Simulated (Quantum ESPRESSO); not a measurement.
## Grüneisen parameters and expansion of CaO (Fm-3m)

Aim: how the vibrations of CaO shift with volume, and the expansion that follows.

Measurements to reproduce:
- heat capacity C_P per formula unit 42.2 J/mol/K and bulk modulus 113 GPa near room temperature (given in “High-Throughput Prediction of Finite-Temperature Properties using the Quasi-Harmonic Approximation”, 2016, arXiv:1603.06924)

Method: DFT PBE, scalar-relativistic, plane waves, GBRV ultrasoft pseudopotentials, in Quantum ESPRESSO 7.5.

## Step 1: Starting point

Symmetry: Fm-3m, No. 225, cubic system. The conventional cell has a = 4.813 Å, b = 4.813 Å, c = 4.813 Å, α = 90.00°, β = 90.00°, γ = 90.00°. Ca has 6 O at 2.41 Å nearest. Nearest to O lie 6 Ca at 2.41 Å. Farther neighbours and most contacts between anions are not listed.

## Step 2: Probe on a coarse mesh

A cheap single point shows whether the cell is a metal or an insulator and how far it is from rest; that sets the k-mesh and the occupations of what follows.

The input, probe.in:

```
&control
   calculation = 'scf'
   prefix = 'x'
   outdir = './tmp'
   pseudo_dir = './pseudo'
   tprnfor = .true.
   tstress = .true.
   verbosity = 'high'
/
&system
   ibrav = 0
   nat = 2
   ntyp = 2
   ecutwfc = 45.0
   ecutrho = 270.0
   occupations = 'smearing'
   smearing = 'gaussian'
   degauss = 0.01
/
&electrons
   conv_thr = 1.0d-07
   mixing_beta = 0.7
   electron_maxstep = 100
/
ATOMIC_SPECIES
 Ca     40.0780  Ca.upf
 O      15.9990  O.upf
CELL_PARAMETERS angstrom
     0.000000000    2.406500000    2.406500000
     2.406500000    0.000000000    2.406500000
     2.406500000    2.406500000    0.000000000
ATOMIC_POSITIONS crystal
 Ca     0.000000000   0.000000000   0.000000000
 O      0.500000000   0.500000000   0.500000000
K_POINTS automatic
 6 6 6 0 0 0
```

Started as:

```console
$ OMP_NUM_THREADS=1 mpirun -n 8 pw.x -nk 8 -in probe.in > probe.out
```

What it wrote:

```text
Program PWSCF v.7.5

     This program is part of the open-source Quantum ESPRESSO suite
     for quantum simulation of materials; please cite
         "P. Giannozzi et al., J. Phys.:Condens. Matter 21 395502 (2009);
         "P. Giannozzi et al., J. Phys.:Condens. Matter 29 465901 (2017);
         "P. Giannozzi et al., J. Chem. Phys. 152 154105 (2020);
     in publications or presentations arising from this work. More details at

     Message from routine setup:
     using ibrav=0 with symmetry is DISCOURAGED, use correct ibrav instead

     G-vector sticks info
     --------------------
     sticks:   dense  smooth     PW     G-vecs:    dense   smooth      PW
     Sum         769     511    163                14163     7727    1411

     Using Slab Decomposition

     bravais-lattice index     =            0
     lattice parameter (alat)  =       6.4313  a.u.
     unit-cell volume          =     188.0980 (a.u.)^3
     number of atoms/cell      =            2
     number of atomic types    =            2
     number of electrons       =        16.00
     number of Kohn-Sham states=           12
     kinetic-energy cutoff     =      45.0000  Ry
     charge density cutoff     =     270.0000  Ry
     scf convergence threshold =      1.0E-07
     mixing beta               =       0.7000
     number of iterations used =            8  plain     mixing
     Exchange-correlation= SLA  PW   PBE  PBE
                           (   1   4   3   4   0   0   0)

     celldm(1)=   6.431314  celldm(2)=   0.000000  celldm(3)=   0.000000
     celldm(4)=   0.000000  celldm(5)=   0.000000  celldm(6)=   0.000000

     crystal axes: (cart. coord. in units of alat)
               a(1) = (   0.000000   0.707107   0.707107 )
               a(2) = (   0.707107   0.000000   0.707107 )
               a(3) = (   0.707107   0.707107   0.000000 )

     reciprocal axes: (cart. coord. in units 2 pi/alat)
               b(1) = ( -0.707107  0.707107  0.707107 )
               b(2) = (  0.707107 -0.707107  0.707107 )
               b(3) = (  0.707107  0.707107 -0.707107 )

     PseudoPot. # 1 for Ca read from file:
     ./pseudo/Ca.upf
     Pseudo is Ultrasoft + core correction, Zval = 10.0
     Using radial grid of  845 points,  6 beta functions with:
                l(1) =   0
                l(2) =   0
                l(3) =   1
                l(4) =   1
                l(5) =   2
                l(6) =   2
     Q(r) pseudized with  8 coefficients,  rinner =    1.500   1.500   1.500
                                                       1.500   1.500

     PseudoPot. # 2 for O  read from file:
     ./pseudo/O.upf
     Pseudo is Ultrasoft + core correction, Zval =  6.0
     Using radial grid of  737 points,  5 beta functions with:
                l(1) =   0
                l(2) =   0
                l(3) =   1
                l(4) =   1
                l(5) =   2
     Q(r) pseudized with  8 coefficients,  rinner =    0.900   0.900   0.900
                                                       0.900   0.900

     atomic species   valence    mass     pseudopotential
     Ca               10.00    40.07800     Ca( 1.00)
     O                 6.00    15.99900     O ( 1.00)

     48 Sym. Ops., with inversion, found

                                    s                        frac. trans.

      isym =  1     identity

 cryst.   s( 1) = (     1          0          0      )
                  (     0          1          0      )
                  (     0          0          1      )

 cart.    s( 1) = (  1.0000000 -0.0000000  0.0000000 )
                  ( -0.0000000  1.0000000  0.0000000 )
                  ( -0.0000000  0.0000000  1.0000000 )

      isym =  2     180 deg rotation - cart. axis [0,0,1]

 cryst.   s( 2) = (     0          1         -1      )
                  (     1          0         -1      )
                  (     0          0         -1      )

 cart.    s( 2) = ( -1.0000000  0.0000000  0.0000000 )
                  (  0.0000000 -1.0000000  0.0000000 )
                  (  0.0000000 -0.0000000  1.0000000 )

      isym =  3     180 deg rotation - cart. axis [0,1,0]

 cryst.   s( 3) = (     0         -1          1      )
                  (     0         -1          0      )
                  (     1         -1          0      )

 cart.    s( 3) = ( -1.0000000 -0.0000000 -0.0000000 )
                  (  0.0000000  1.0000000 -0.0000000 )
                  (  0.0000000  0.0000000 -1.0000000 )

      isym =  4     180 deg rotation - cart. axis [1,0,0]

 cryst.   s( 4) = (    -1          0          0      )
                  (    -1          0          1      )
                  (    -1          1          0      )

 cart.    s( 4) = (  1.0000000  0.0000000 -0.0000000 )
                  ( -0.0000000 -1.0000000 -0.0000000 )
                  ( -0.0000000 -0.0000000 -1.0000000 )

      isym =  5     180 deg rotation - cart. axis [1,1,0]

 cryst.   s( 5) = (    -1          0          1      )
[...]
cart.    s( 5) = ( -0.0000000  1.0000000 -0.0000000 )
[...]
isym =  6     180 deg rotation - cart. axis [1,-1,0]

 cryst.   s( 6) = (     0         -1          0      )
[...]
cart.    s( 6) = (  0.0000000 -1.0000000 -0.0000000 )
[...]
isym =  7      90 deg rotation - cart. axis [0,0,-1]

 cryst.   s( 7) = (     0          1          0      )
[...]
cart.    s( 7) = (  0.0000000  1.0000000  0.0000000 )
[...]
isym =  8      90 deg rotation - cart. axis [0,0,1]

 cryst.   s( 8) = (     1          0         -1      )
[...]
cart.    s( 8) = ( -0.0000000 -1.0000000  0.0000000 )
[...]
isym =  9     180 deg rotation - cart. axis [1,0,1]

 cryst.   s( 9) = (    -1          1          0      )
[...]
cart.    s( 9) = (  0.0000000  0.0000000  1.0000000 )
[...]
isym = 10     180 deg rotation - cart. axis [-1,0,1]

 cryst.   s(10) = (     0          0         -1      )
[...]
cart.    s(10) = ( -0.0000000  0.0000000 -1.0000000 )
[...]
isym = 11      90 deg rotation - cart. axis [0,1,0]

 cryst.   s(11) = (     0          0          1      )
[...]
cart.    s(11) = ( -0.0000000 -0.0000000  1.0000000 )
[...]
isym = 12      90 deg rotation - cart. axis [0,-1,0]

 cryst.   s(12) = (     1         -1          0      )
[...]
cart.    s(12) = (  0.0000000 -0.0000000 -1.0000000 )
[...]
14.7806  16.0782  16.0782  16.2200

     occupation numbers
     1.0000   1.0000   1.0000   1.0000   1.0000   1.0000   1.0000   1.0000
     0.0000   0.0000   0.0000   0.0000

          k = 0.2357 0.0000-0.0000 (   950 PWs)   bands (ev):

   -29.8914 -11.0090 -10.7461 -10.7461  -7.3589   6.5413   7.5514   7.5514
    13.1253  13.5756  14.9154  14.9154

     occupation numbers
     1.0000   1.0000   1.0000   1.0000   1.0000   1.0000   1.0000   1.0000
     0.0000   0.0000   0.0000   0.0000

          k = 0.3536 0.1179-0.1179 (   953 PWs)   bands (ev):

   -29.8500 -11.3557 -10.7872 -10.7834  -7.0422   5.9309   7.0249   7.1932
    13.0442  14.9087  15.7483  15.8555

     occupation numbers
     1.0000   1.0000   1.0000   1.0000   1.0000   1.0000   1.0000   1.0000
     0.0000   0.0000   0.0000   0.0000

          k =-0.2357-0.4714 0.4714 (   958 PWs)   bands (ev):

   -29.8165 -11.6180 -10.8481 -10.7859  -6.7776   5.5462   6.5803   6.7456
    14.0193  15.3169  16.3230  16.7634

     occupation numbers
     1.0000   1.0000   1.0000   1.0000   1.0000   1.0000   1.0000   1.0000
     0.0000   0.0000   0.0000   0.0000

          k =-0.1179-0.3536 0.3536 (   961 PWs)   bands (ev):

   -29.8247 -11.5754 -10.8801 -10.7436  -6.7777   5.5512   6.6231   6.7948
    14.3623  15.1226  15.6965  16.3576

     occupation numbers
     1.0000   1.0000   1.0000   1.0000   1.0000   1.0000   1.0000   1.0000
     0.0000   0.0000   0.0000   0.0000

          k = 0.0000-0.2357 0.2357 (   949 PWs)   bands (ev):

[...]
occupation numbers
[...]
k = 0.4714 0.0000-0.0000 (   962 PWs)   bands (ev):

[...]
occupation numbers
[...]
k =-0.1179-0.5893 0.5893 (   966 PWs)   bands (ev):

[...]
occupation numbers
[...]
k =-0.0000-0.4714 0.4714 (   961 PWs)   bands (ev):

[...]
occupation numbers
[...]
k =-0.7071 0.0000 0.0000 (   982 PWs)   bands (ev):

   -29.7939 -11.2803 -10.9136 -10.9136  -7.4964   6.4325   7.3606   7.3606
    11.3984  15.7719  16.6186  17.2488

     occupation numbers
     1.0000   1.0000   1.0000   1.0000   1.0000   1.0000   1.0000   1.0000
     0.0000   0.0000   0.0000   0.0000

          k =-0.2357-0.4714 0.7071 (   958 PWs)   bands (ev):

   -29.8172 -11.4100 -10.9420 -10.8206  -7.0009   5.9131   6.7761   6.9945
    13.1467  15.2787  16.1857  16.4101

     occupation numbers
     1.0000   1.0000   1.0000   1.0000   1.0000   1.0000   1.0000   1.0000
     0.0000   0.0000   0.0000   0.0000

          k =-0.1179-0.3536 0.5893 (   952 PWs)   bands (ev):

   -29.8007 -11.4074 -11.0123 -10.8790  -6.9791   6.0279   6.6497   6.7380
    14.2693  14.2747  16.3949  16.8141

     occupation numbers
     1.0000   1.0000   1.0000   1.0000   1.0000   1.0000   1.0000   1.0000
     0.0000   0.0000   0.0000   0.0000

          k =-0.7071 0.2357 0.0000 (   956 PWs)   bands (ev):

   -29.7932 -11.1901 -11.0593 -11.0068  -7.2130   6.5250   6.6738   6.9297
    12.7706  15.3954  16.0631  17.4150

     occupation numbers
     1.0000   1.0000   1.0000   1.0000   1.0000   1.0000   1.0000   1.0000
     0.0000   0.0000   0.0000   0.0000

     the Fermi energy is     9.3892 ev

!    total energy              =    -107.51370592 Ry
     estimated scf accuracy    <       0.00000001 Ry
     smearing contrib. (-TS)   =      -0.00000000 Ry
     internal energy E=F+TS    =    -107.51370592 Ry

     The total energy is F=E-TS. E is the sum of the following terms:
     one-electron contribution =     -26.14991351 Ry
     hartree contribution      =      20.96939430 Ry
     xc contribution           =     -19.39879394 Ry
     ewald contribution        =     -82.93439277 Ry

     convergence has been achieved in   8 iterations

     Forces acting on atoms (cartesian axes, Ry/au):

     atom    1 type  1   force =     0.00000000    0.00000000    0.00000000
     atom    2 type  2   force =     0.00000000    0.00000000    0.00000000
     The non-local contrib.  to forces
     atom    1 type  1   force =    -0.00000000   -0.00000000    0.00000000
     atom    2 type  2   force =     0.00000000    0.00000000   -0.00000000
     The ionic contribution  to forces
     atom    1 type  1   force =     0.00000000    0.00000000    0.00000000
     atom    2 type  2   force =     0.00000000   -0.00000000    0.00000000
     The local contribution  to forces
     atom    1 type  1   force =     0.00000000    0.00000000   -0.00000000
     atom    2 type  2   force =    -0.00000000   -0.00000000   -0.00000000
     The core correction contribution to forces
     atom    1 type  1   force =     0.00000000    0.00000000    0.00000000
     atom    2 type  2   force =    -0.00000000   -0.00000000   -0.00000000
     The Hubbard contrib.    to forces
     atom    1 type  1   force =     0.00000000    0.00000000    0.00000000
     atom    2 type  2   force =     0.00000000    0.00000000    0.00000000
     The SCF correction term to forces
     atom    1 type  1   force =    -0.00000000   -0.00000000   -0.00000000
     atom    2 type  2   force =     0.00000000   -0.00000000   -0.00000000

     Total force =     0.000000     Total SCF correction =     0.000000

     Computing stress (Cartesian axis) and pressure

          total   stress  (Ry/bohr**3)                   (kbar)     P=       12.10
   0.00008225   0.00000000   0.00000000           12.10        0.00        0.00
   0.00000000   0.00008225   0.00000000            0.00       12.10        0.00
   0.00000000   0.00000000   0.00008225            0.00        0.00       12.10

     kinetic stress (kbar)  18648.01      0.00      0.00
                                0.00  18648.01     -0.00
                               -0.00     -0.00  18648.01

     local   stress (kbar)  -2337.61     -0.00      0.00
                               -0.00  -2337.61     -0.00
                                0.00     -0.00  -2337.61

     nonloc. stress (kbar)   4554.38      0.00      0.00
                                0.00   4554.38      0.00
                                0.00      0.00   4554.38

     hartree stress (kbar)   5466.48      0.00      0.00
                                0.00   5466.48      0.00
                                0.00      0.00   5466.48

     exc-cor stress (kbar)  -3157.58     -0.00      0.00
                               -0.00  -3157.58     -0.00
                                0.00     -0.00  -3157.58

     corecor stress (kbar)  -1541.52      0.00     -0.00
                                0.00  -1541.52     -0.00
                               -0.00     -0.00  -1541.52

     ewald   stress (kbar) -21620.06      0.00      0.00
                                0.00 -21620.06      0.00
                                0.00      0.00 -21620.06

     hubbard stress (kbar)      0.00      0.00      0.00
                                0.00      0.00      0.00
                                0.00      0.00      0.00

     DFT-D   stress (kbar)      0.00      0.00      0.00
[...]
XDM     stress (kbar)      0.00      0.00      0.00
[...]
dft-nl  stress (kbar)      0.00      0.00      0.00
                                0.00      0.00      0.00
                                0.00      0.00      0.00

     TS-vdW  stress (kbar)      0.00      0.00      0.00
                                0.00      0.00      0.00
                                0.00      0.00      0.00

     MDB     stress (kbar)      0.00      0.00      0.00
                                0.00      0.00      0.00
                                0.00      0.00      0.00

     3D-RISM stress (kbar)      0.00      0.00      0.00
                                0.00      0.00      0.00
                                0.00      0.00      0.00

     Writing all to output data dir ./tmp/x.save/ :
     XML data file, charge density, pseudopotentials, collected wavefunctions

   JOB DONE.
```

It took 1.7 s on 8 MPI ranks of Arm Neoverse V1, shared host.

A gap read on the k-mesh alone can miss the band edges.

This step gave:

* volume per atom: 13.94 Å³
* pressure: 1.21 GPa
* gap on the k-mesh: 3.663 eV

The start is under 1.2 GPa at this level and looks like an insulator or semiconductor on this mesh.

(Continued in part 2 of 9.)

[Logs are printed without paths, hosts, clocks, repeated set-up lines and the standing remarks that a program may print on its own settings, such as how far it seeks lower states.]

[Hosts, paths, dates, database ids (printed as entryN), source tags and the programs' standing remarks are cut or masked in the printed files.]

[A step with changed settings may run another functional than the one named; its input shows which.]

[Of the runs on displaced cells, only some may be shown.]
